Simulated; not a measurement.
# CuI: band edges against volume, part 2 of 4

How does the volume move the gap of CuI? The cell was relaxed beforehand at this level; its volume lies 11.8 % under that of the starting entry.

DFT LDA, scalar-relativistic, plane waves, PAW.

So far, gap on the ground-state mesh (eV): step 2 (tight relaxation) 1.27.

**5. Curvature at the band edges, V/V0 1.06**

Central differences along 13 directions give the curvature at each extremum. Two step lengths are used, which the caption names.

Contents of input.yaml:

```yaml
crystal:
  lattice:
    - [4.21569958, 0.0, 0.0]
    - [-2.10784979, 3.650902931, 0.0]
    - [0.0, 0.0, 6.9322311157]
  atoms:
    - { symbol: Cu, position: [0.3333333333, 0.6666666667, 0.0059076915] }
    - { symbol: Cu, position: [0.6666666667, 0.3333333333, 0.5059076915] }
    - { symbol: I, position: [0.3333333333, 0.6666666667, 0.3790923085] }
    - { symbol: I, position: [0.6666666667, 0.3333333333, 0.8790923085] }
kpoints:
  mp_grid: { grid: [9, 9, 4] }
hamiltonian:
  xc: lda
scf:
  occupations: { method: gaussian, width: 0.01 }
  n_extra_bands: 10
output:
  eigenvalues: true
  eigenstates:
    kpoints:
      - [0.0, 0.0, 0.0]
      - [0.005367595, -0.002683798, 0.0]
      - [0.0, 0.004648474, 0.0]
      - [0.0, 0.0, 0.008826391]
      - [0.003795463, 0.001389236, 0.0]
      - [0.003795463, -0.005184699, 0.0]
      - [0.003795463, -0.001897732, 0.006241201]
      - [0.003795463, -0.001897732, -0.006241201]
      [... 98 more points cut here ...]
checkpoint:
  read: start.run
  write: ck
  compress: false
  write_wavefunctions: false
  write_every: 100000
```

Started as:

```console
dft run input.yaml --threads 4 --pin off --max-ram 8192MiB --backend cpu --events-out ev --progress --plain --runs-dir out
```

Numbers of over 12 decimals in the logs are rounded to 6 here.

Output:

```text
[...]
Crystal: 4 atoms, lattice volume = 106.695 Å³
Basis set: ecut = 420 eV, 2069 PW (Γ)
Bands: 46, of which v1, the nominal top of the filled ones, is band 36 counted from 1 (35 counted from 0)
Symmetry: 12 space group operations
[...]
k-points: 36 of 324 (time reversal used)
[...]
SCF iter   3: F=-27823.535305 eV  HF=-27823.535305 eV  |F-HF|=2.18e-11  |Δ(HF+E_count)|=  4.37e-11  Δρ=2.25e-7  dr2=2.32e-11  ethr=1.00e-12  ⟨swp⟩=1.0  Hψ=3456  notcnv=0
SCF 1 converged in 3 iterations: F = -27823.535305 eV  dr2 = 2.32e-11
[...]
SCF converged after 3 iterations
Free energy (F): -27823.535305 eV
[...]
Internal energy: -27823.535305 eV  (E = F + TS)
E sigma→0 (E₀):  -27823.535305 eV
Fermi energy:    8.970482 eV
[...]
--- Band table (eV; the first three rows and the last of 36) ---
  k-point 0: bands = [... 32 lower, 7.6396, 8.3340, 8.4223, 8.4223, 9.5186, 10.3753, 13.2333, 13.2333, ... 6 higher]
  k-point 1: bands = [... 32 lower, 7.7387, 7.7387, 8.2913, 8.2913, 10.3397, 10.4795, 13.1310, 13.3311, ... 6 higher]
  k-point 2: bands = [... 32 lower, 7.9995, 7.9995, 7.9995, 7.9995, 10.7025, 10.7025, 13.6567, 13.6567, ... 6 higher]
  k-point 35: bands = [... 32 lower, 6.6750, 6.6750, 7.2224, 7.2224, 11.6314, 11.6314, 13.3710, 13.3710, ... 6 higher]
```

Elapsed: 12 s, on 4 threads of Arm Neoverse V2, shared host; peak memory 0.55 GiB.

This step gave:

* gap: 1.096 eV
* least direct gap at the extrema: 1.096 eV

Principal masses from central differences at 0.008 and 0.03 1/Å; none where several bands meet, where no mass tensor could be fitted or where the gap at the point is too small for a parabola. Band extrema:

```
      band  point  k1  k2  k3  valleys in the zone  degeneracy  E - E_VBM (eV)  direct gap there (eV)  m1 (m_e)  m2 (m_e)  m3 (m_e)  DOS mass of one valley (m_e)  conductivity mass (m_e)  non-parabolicity (1/eV)
conduction      Γ   0   0   0                    1           1           1.096                  1.096     0.126     0.141     0.141                         0.136                    0.136                        -
   valence      Γ   0   0   0                    1           2               0                  1.096         -         -         -                             -                        -                        -
```

Cartesian directions of the cell. Directional masses, by row:

```csv
band,point,branch from the edge,offset from the edge (eV),m along 100 (m_e),m along 010 (m_e),m along 001 (m_e),m along 110 (m_e),m along 101 (m_e),m along 011 (m_e),m along 111 (m_e)
conduction,Γ,1,0,0.141,0.141,0.126,0.141,0.133,0.133,0.136
valence,Γ,1,0,1.48,1.49,1.39,1.48,1.43,1.43,1.45
valence,Γ,2,0,0.17,0.17,1.39,0.17,0.304,0.304,0.241
valence,Γ,3,0.0884,1.37,1.37,0.149,1.37,0.268,0.268,0.366
```

The band alignment (eV, zero at the valence-band maximum):

|  | energy (eV) |
| --- | --- |
| conduction Γ | 1.10 |
| valence Γ | 0.00 |
| valence Γ | 0.00 |
| valence Γ | -0.09 |

At V/V0 = 1.06 the gap is 1.10 eV, from Γ to Γ.

**6. Another volume, V/V0 1.03**

The next volume of the series.

The cell differs from the one that the last finished run ended in (a 4.216 → 4.172 Å, b 4.216 → 4.172 Å, c 6.932 → 6.879 Å).

Contents of input.yaml:

```yaml
crystal:
  lattice:
    - [4.1715116883, 0.0, 0.0]
    - [-2.0857558442, 3.6126350942, 0.0]
    - [0.0, 0.0, 6.8794983731]
  atoms:
    - { symbol: Cu, position: [0.3333333333, 0.6666666667, 0.0064392869] }
    - { symbol: Cu, position: [0.6666666667, 0.3333333333, 0.5064392869] }
    - { symbol: I, position: [0.3333333333, 0.6666666667, 0.3785607131] }
    - { symbol: I, position: [0.6666666667, 0.3333333333, 0.8785607131] }
kpoints:
  mp_grid: { grid: [9, 9, 4] }
hamiltonian:
  xc: lda
scf:
  occupations: { method: gaussian, width: 0.02 }
output:
  forces: true
  stress: true
  eigenvalues: true
  write_density: true
  write_potential: true
  elf: true
  volumetric_format: npy
relax:
  adjacent_minimum: "off"
  f_tol: 0.001
  max_steps: 60
  cell: { stress_tol: 0.02, fix: [volume] }
```

Output:

```text
[...]
Crystal: 4 atoms, lattice volume = 103.675 Å³
Basis set: ecut = 420 eV, 1997 PW (Γ)
Bands: 44, of which v1, the nominal top of the filled ones, is band 36 counted from 1 (35 counted from 0)
Symmetry: 12 space group operations
[...]
k-points: 36 of 324 (time reversal used)
[...]
--- Relaxed structure (4 steps of the walk, 4 accepted, 1 SCFs on fresh bases) ---
[...]
cell:  # Å, volume = 103.6751 Å³
    - [4.173781, 2.8883064684610925e-11, 0]
    - [-2.086890, 3.614600, 0]
    - [0, 0, 6.872020]
  atoms:
    - { symbol: Cu, position: [0.333333, 0.666667, 0.00614327] }
    - { symbol: Cu, position: [0.666667, 0.333333, 0.506143] }
    - { symbol: I, position: [0.333333, 0.666667, 0.378857] }
    - { symbol: I, position: [0.666667, 0.333333, 0.878857] }
[key lines of the parts left out:]
SCF converged after 6 iterations
Free energy (F): -27823.576844 eV
Fermi energy:    9.457235 eV
P = ⅓ Tr σ = -1.5427 GPa (-15.427 kbar)
```

It took 20 s on 4 threads; peak memory 0.48 GiB; 78 s of CPU time.

Relaxation path:

```csv
step,energy less that of the first step (eV),largest force component (eV/Å),pressure (GPa),volume (Å³)
1,0.0000,0.0057,-1.55,103.68
2,0.0000,0.0039,-1.54,103.68
3,0.0000,0.0012,-1.54,103.68
4,0.0000,0.0000,-1.54,103.68
5*,0.0000,0.0000,-1.54,103.68
```

Relaxation steps marked * repeat the geometry before them on a plane-wave basis chosen anew for their cell, so energy and pressure can jump there.

The run keeps the 12 symmetry operations that it works with, so distortions that break them were not tested.

| conventional cell, symmetrised | before | after | change |
| --- | --- | --- | --- |
| a (Å) | 4.172 | 4.174 | +0.1 % |
| b (Å) | 4.172 | 4.174 | +0.1 % |
| c (Å) | 6.879 | 6.872 | -0.1 % |
| volume (Å³/atom) | 25.92 | 25.92 | -0.0 % |

The relaxed structure:

```cif
data_structure
_symmetry_space_group_name_H-M 'P 1'
_symmetry_Int_Tables_number 1
_cell_length_a 4.1738
_cell_length_b 4.1738
_cell_length_c 6.8720
_cell_angle_alpha 90.000
_cell_angle_beta 90.000
_cell_angle_gamma 120.000
_cell_volume 103.68
loop_
_atom_site_label
_atom_site_type_symbol
_atom_site_fract_x
_atom_site_fract_y
_atom_site_fract_z
_atom_site_occupancy
Cu1 Cu 0.33333 0.66667 0.00614 1
Cu2 Cu 0.66667 0.33333 0.50614 1
I3 I 0.33333 0.66667 0.37886 1
I4 I 0.66667 0.33333 0.87886 1
```

The cell shrank by 0.0 % in volume.

**7. Bands over the whole zone, V/V0 1.03**

Contents of input.yaml:

```yaml
crystal:
  lattice:
    - [4.1737807938, 0.0, 0.0]
    - [-2.0868903969, 3.6146001972, 0.0]
    - [0.0, 0.0, 6.8720202303]
  atoms:
    - { symbol: Cu, position: [0.3333333333, 0.6666666667, 0.0061432711] }
    - { symbol: Cu, position: [0.6666666667, 0.3333333333, 0.5061432711] }
    - { symbol: I, position: [0.3333333333, 0.6666666667, 0.3788567289] }
    - { symbol: I, position: [0.6666666667, 0.3333333333, 0.8788567289] }
kpoints:
  mp_grid: { grid: [9, 9, 4] }
  band_path:
    path:
      - [[0.0, 0.0, 0.0], [0.5, 0.0, 0.0], [0.33333333, 0.33333333, 0.0], [0.0, 0.0, 0.0], [0.0, 0.0, 0.5], [0.5, 0.0, 0.5], [0.33333333, 0.33333333, 0.5], [0.0, 0.0, 0.5]]
      - [[0.5, 0.0, 0.5], [0.5, 0.0, 0.0]]
      - [[0.33333333, 0.33333333, 0.5], [0.33333333, 0.33333333, 0.0]]
    npoints: 8
hamiltonian:
  xc: lda
scf:
  occupations: { method: gaussian, width: 0.01 }
  n_extra_bands: 10
output:
  eigenvalues: true
  boltztrap: { nscf_kmesh: [12, 12, 6] }
checkpoint:
  read: start.run
  write: ck
  compress: false
  write_wavefunctions: false
  write_every: 100000
```

Output:

```text
[...]
Crystal: 4 atoms, lattice volume = 103.675 Å³
Basis set: ecut = 420 eV, 1997 PW (Γ)
Bands: 46, of which v1, the nominal top of the filled ones, is band 36 counted from 1 (35 counted from 0)
Symmetry: 12 space group operations
[...]
k-points: 36 of 324 (time reversal used)
[...]
--- Band table (eV; the first three rows and the last of 36) ---
  k-point 0: bands = [... 32 lower, 8.0348, 8.7722, 8.8675, 8.8675, 10.0467, 10.8523, 13.6511, 13.6511, ... 6 higher]
  k-point 1: bands = [... 32 lower, 8.1399, 8.1399, 8.7276, 8.7276, 10.8785, 10.9588, 13.5567, 13.7522, ... 6 higher]
  k-point 2: bands = [... 32 lower, 8.4168, 8.4168, 8.4168, 8.4168, 11.2007, 11.2007, 14.0874, 14.0874, ... 6 higher]
  k-point 35: bands = [... 32 lower, 7.0043, 7.0043, 7.5897, 7.5897, 12.0883, 12.0883, 13.7891, 13.7891, ... 6 higher]
[key lines of the parts left out:]
SCF converged after 3 iterations
Free energy (F): -27823.576844 eV
Fermi energy:    9.457147 eV
```

Elapsed: 13 s, on 4 threads; peak memory 0.51 GiB; 51 s of CPU time.

**8. Curvature at the band edges, V/V0 1.03**

input.yaml, the sections that differ from step 7:

```yaml
kpoints:
  mp_grid: { grid: [9, 9, 4] }
output:
  eigenvalues: true
  eigenstates:
    kpoints:
      - [0.0, 0.0, 0.0]
      - [0.005314223, -0.002657111, 0.0]
      - [0.0, 0.004602252, 0.0]
      - [0.0, 0.0, 0.008749728]
      - [0.003757723, 0.001375422, 0.0]
      - [0.003757723, -0.005133145, 0.0]
      - [0.003757723, -0.001878861, 0.006186992]
      - [0.003757723, -0.001878861, -0.006186992]
      [... 98 more points cut here ...]
# crystal, hamiltonian, scf, checkpoint: as in step 7
```

Output:

```text
[...]
Crystal: 4 atoms, lattice volume = 103.675 Å³
Basis set: ecut = 420 eV, 1997 PW (Γ)
Bands: 46, of which v1, the nominal top of the filled ones, is band 36 counted from 1 (35 counted from 0)
Symmetry: 12 space group operations
[...]
k-points: 36 of 324 (time reversal used)
[...]
--- Band table (eV; the first three rows and the last of 36) ---
  k-point 0: bands = [... 32 lower, 8.0348, 8.7722, 8.8675, 8.8675, 10.0467, 10.8523, 13.6511, 13.6511, ... 6 higher]
  k-point 1: bands = [... 32 lower, 8.1399, 8.1399, 8.7276, 8.7276, 10.8785, 10.9588, 13.5567, 13.7522, ... 6 higher]
  k-point 2: bands = [... 32 lower, 8.4168, 8.4168, 8.4168, 8.4168, 11.2007, 11.2007, 14.0874, 14.0874, ... 6 higher]
  k-point 35: bands = [... 32 lower, 7.0043, 7.0043, 7.5897, 7.5897, 12.0883, 12.0883, 13.7891, 13.7891, ... 6 higher]
[key lines of the parts left out:]
SCF converged after 3 iterations
Free energy (F): -27823.576844 eV
Fermi energy:    9.457147 eV
```

It took 12 s on 4 threads; peak memory 0.55 GiB; 47 s of CPU time.

Principal masses from central differences at 0.008 and 0.03 1/Å; none where several bands meet, where no mass tensor could be fitted or where the gap at the point is too small for a parabola. Band extrema:

```csv
band,point,k1,k2,k3,valleys in the zone,degeneracy,E - E_VBM (eV),direct gap there (eV),m1 (m_e),m2 (m_e),m3 (m_e),DOS mass of one valley (m_e),conductivity mass (m_e),non-parabolicity (1/eV)
conduction,Γ,0,0,0,1,1,1.179,1.179,0.127,0.144,0.144,0.138,0.138,-
valence,Γ,0,0,0,1,2,0,1.179,-,-,-,-,-,-
```

At V/V0 = 1.03 the gap is 1.18 eV, from Γ to Γ, against 1.10 eV (Γ to Γ) at 1.06.

**9. Another volume, V/V0 0.97**

The next volume of the series.

The cell differs from the one that the last finished run ended in (a 4.174 → 4.089 Å, b 4.174 → 4.089 Å, c 6.872 → 6.743 Å).

Contents of input.yaml:

```yaml
crystal:
  lattice:
    - [4.0888856759, 0.0, 0.0]
    - [-2.044442838, 3.5410788685, 0.0]
    - [0.0, 0.0, 6.7432346969]
  atoms:
    - { symbol: Cu, position: [0.3333333333, 0.6666666667, 0.0064392869] }
    - { symbol: Cu, position: [0.6666666667, 0.3333333333, 0.5064392869] }
    - { symbol: I, position: [0.3333333333, 0.6666666667, 0.3785607131] }
    - { symbol: I, position: [0.6666666667, 0.3333333333, 0.8785607131] }
kpoints:
  mp_grid: { grid: [9, 9, 4] }
hamiltonian:
  xc: lda
scf:
  occupations: { method: gaussian, width: 0.02 }
output:
  forces: true
  stress: true
  eigenvalues: true
relax:
  adjacent_minimum: "off"
  f_tol: 0.001
  max_steps: 60
  cell: { stress_tol: 0.02, fix: [volume] }
```

Output:

```text
[...]
Crystal: 4 atoms, lattice volume = 97.636 Å³
Basis set: ecut = 420 eV, 1919 PW (Γ)
Bands: 44, of which v1, the nominal top of the filled ones, is band 36 counted from 1 (35 counted from 0)
Symmetry: 12 space group operations
[...]
k-points: 36 of 324 (time reversal used)
[...]
--- Relaxed structure (4 steps of the walk, 4 accepted, 1 SCFs on fresh bases) ---
[...]
cell:  # Å, volume = 97.6357 Å³
    - [4.086426, 2.885017011849935e-11, 0]
    - [-2.043213, 3.538948, 0]
    - [0, 0, 6.751356]
  atoms:
    - { symbol: Cu, position: [0.333333, 0.666667, 0.00673392] }
    - { symbol: Cu, position: [0.666667, 0.333333, 0.506734] }
    - { symbol: I, position: [0.333333, 0.666667, 0.378266] }
    - { symbol: I, position: [0.666667, 0.333333, 0.878266] }
[key lines of the parts left out:]
SCF converged after 5 iterations
Free energy (F): -27823.574846 eV
Fermi energy:    10.527425 eV
P = ⅓ Tr σ = 1.8550 GPa (18.550 kbar)
```

The job ended after 17 s (4 threads; peak memory 0.46 GiB).

Step by step:

```
step  energy less that of the first step (eV)  largest force component (eV/Å)  pressure (GPa)  volume (Å³)
   1                                   0.0000                          0.0048            1.86        97.64
   2                                   0.0000                          0.0046            1.86        97.64
   3                                   0.0000                          0.0021            1.86        97.64
   4                                   0.0000                          0.0002            1.85        97.64
  5*                                   0.0000                          0.0002            1.85        97.64
```

Relaxation steps marked * repeat the geometry before them on a plane-wave basis chosen anew for their cell, so energy and pressure can jump there.

The run keeps the 12 symmetry operations that it works with, so distortions that break them were not tested.

```csv
"conventional cell, symmetrised",before,after,change
a (Å),4.089,4.086,-0.1 %
b (Å),4.089,4.086,-0.1 %
c (Å),6.743,6.751,+0.1 %
volume (Å³/atom),24.41,24.41,-0.0 %
```

The relaxed structure:

```cif
data_structure
_symmetry_space_group_name_H-M 'P 1'
_symmetry_Int_Tables_number 1
_cell_length_a 4.0864
_cell_length_b 4.0864
_cell_length_c 6.7514
_cell_angle_alpha 90.000
_cell_angle_beta 90.000
_cell_angle_gamma 120.000
_cell_volume 97.64
loop_
_atom_site_label
_atom_site_type_symbol
_atom_site_fract_x
_atom_site_fract_y
_atom_site_fract_z
_atom_site_occupancy
Cu1 Cu 0.33333 0.66667 0.00673 1
Cu2 Cu 0.66667 0.33333 0.50673 1
I3 I 0.33333 0.66667 0.37827 1
I4 I 0.66667 0.33333 0.87827 1
```

The cell shrank by 0.0 % in volume.

**10. Band mesh and path, V/V0 0.97**

Contents of input.yaml:

```yaml
crystal:
  lattice:
    - [4.086425541, 0.0, 0.0]
    - [-2.0432127705, 3.5389483292, 0.0]
    - [0.0, 0.0, 6.7513563476]
  atoms:
    - { symbol: Cu, position: [0.3333333333, 0.6666666667, 0.0067339196] }
    - { symbol: Cu, position: [0.6666666667, 0.3333333333, 0.5067339196] }
    - { symbol: I, position: [0.3333333333, 0.6666666667, 0.3782660804] }
    - { symbol: I, position: [0.6666666667, 0.3333333333, 0.8782660804] }
kpoints:
  mp_grid: { grid: [9, 9, 4] }
  band_path:
    path:
      - [[0.0, 0.0, 0.0], [0.5, 0.0, 0.0], [0.33333333, 0.33333333, 0.0], [0.0, 0.0, 0.0], [0.0, 0.0, 0.5], [0.5, 0.0, 0.5], [0.33333333, 0.33333333, 0.5], [0.0, 0.0, 0.5]]
      - [[0.5, 0.0, 0.5], [0.5, 0.0, 0.0]]
      - [[0.33333333, 0.33333333, 0.5], [0.33333333, 0.33333333, 0.0]]
    npoints: 8
hamiltonian:
  xc: lda
scf:
  occupations: { method: gaussian, width: 0.01 }
  n_extra_bands: 10
output:
  eigenvalues: true
  boltztrap: { nscf_kmesh: [12, 12, 6] }
checkpoint:
  read: start.run
  write: ck
  compress: false
  write_wavefunctions: false
  write_every: 100000
```

Output:

```text
[...]
Crystal: 4 atoms, lattice volume = 97.636 Å³
Basis set: ecut = 420 eV, 1919 PW (Γ)
Bands: 46, of which v1, the nominal top of the filled ones, is band 36 counted from 1 (35 counted from 0)
Symmetry: 12 space group operations
[...]
k-points: 36 of 324 (time reversal used)
[...]
--- Band table (eV; the first three rows and the last of 36) ---
  k-point 0: bands = [... 32 lower, 8.9008, 9.7318, 9.8456, 9.8456, 11.2090, 11.9050, 14.5689, 14.5689, ... 6 higher]
  k-point 1: bands = [... 32 lower, 9.0194, 9.0194, 9.6854, 9.6854, 12.0144, 12.0608, 14.4881, 14.6774, ... 6 higher]
  k-point 2: bands = [... 32 lower, 9.3321, 9.3321, 9.3321, 9.3321, 12.2887, 12.2887, 15.0327, 15.0327, ... 6 higher]
  k-point 35: bands = [... 32 lower, 7.7192, 7.7192, 8.3897, 8.3897, 13.0769, 13.0769, 14.6945, 14.6945, ... 6 higher]
[key lines of the parts left out:]
SCF converged after 3 iterations
Free energy (F): -27823.574846 eV
Fermi energy:    10.527349 eV
```

Wall time 12 s (4 threads); peak memory 0.5 GiB.

**11. Effective masses, V/V0 0.97**

input.yaml, the sections that differ from step 10:

```yaml
kpoints:
  mp_grid: { grid: [9, 9, 4] }
output:
  eigenvalues: true
  eigenstates:
    kpoints:
      - [0.0, 0.0, 0.0]
      - [0.005202999, -0.002601499, 0.0]
      - [0.0, 0.004505929, 0.0]
      - [0.0, 0.0, 0.008596094]
      - [0.003679076, 0.001346635, 0.0]
      - [0.003679076, -0.005025711, 0.0]
      - [0.003679076, -0.001839538, 0.006078356]
      - [0.003679076, -0.001839538, -0.006078356]
      [... 151 more points cut here ...]
# crystal, hamiltonian, scf, checkpoint: as in step 10
```

Output:

```text
[...]
Crystal: 4 atoms, lattice volume = 97.636 Å³
Basis set: ecut = 420 eV, 1919 PW (Γ)
Bands: 46, of which v1, the nominal top of the filled ones, is band 36 counted from 1 (35 counted from 0)
Symmetry: 12 space group operations
[...]
k-points: 36 of 324 (time reversal used)
[...]
--- Band table (eV; the first three rows and the last of 36) ---
  k-point 0: bands = [... 32 lower, 8.9008, 9.7318, 9.8456, 9.8456, 11.2090, 11.9050, 14.5689, 14.5689, ... 6 higher]
  k-point 1: bands = [... 32 lower, 9.0194, 9.0194, 9.6854, 9.6854, 12.0144, 12.0608, 14.4881, 14.6774, ... 6 higher]
  k-point 2: bands = [... 32 lower, 9.3321, 9.3321, 9.3321, 9.3321, 12.2887, 12.2887, 15.0327, 15.0327, ... 6 higher]
  k-point 35: bands = [... 32 lower, 7.7192, 7.7192, 8.3897, 8.3897, 13.0769, 13.0769, 14.6945, 14.6945, ... 6 higher]
[key lines of the parts left out:]
SCF converged after 3 iterations
Free energy (F): -27823.574846 eV
Fermi energy:    10.527349 eV
```

Run time: 15 s. Hardware: 4 threads; peak memory 0.62 GiB.

Principal masses from central differences at 0.008 and 0.03 1/Å; none where several bands meet, where no mass tensor could be fitted or where the gap at the point is too small for a parabola. Band extrema:

```
      band          point  k1    k2      k3  valleys in the zone  degeneracy  E - E_VBM (eV)  direct gap there (eV)  m1 (m_e)  m2 (m_e)  m3 (m_e)  DOS mass of one valley (m_e)  conductivity mass (m_e)  non-parabolicity (1/eV)
conduction              Γ   0     0       0                    1           1           1.363                  1.363     0.128      0.15      0.15                         0.142                    0.142                        -
conduction  (0,-0.5,0.36)   0  -0.5  0.3599                    6           1           2.181                  3.485     0.282     0.297      2.96                         0.628                    0.414                        -
   valence              Γ   0     0       0                    1           2               0                  1.363         -         -         -                             -                        -                        -
```

At V/V0 = 0.97 the gap is 1.36 eV, from Γ to Γ, against 1.18 eV (Γ to Γ) at 1.03.

(Part 2 of 4 ends here.)

[Launcher and loader lines and one remark on files are left out of these logs.]

[Logs are printed without paths, hosts, clocks, repeated set-up lines and the standing remarks that a program may print on its own settings, such as how far it seeks lower states.]

[Hosts, paths, dates, database ids (printed as entryN), source tags and the programs' standing remarks are cut or masked in the printed files.]
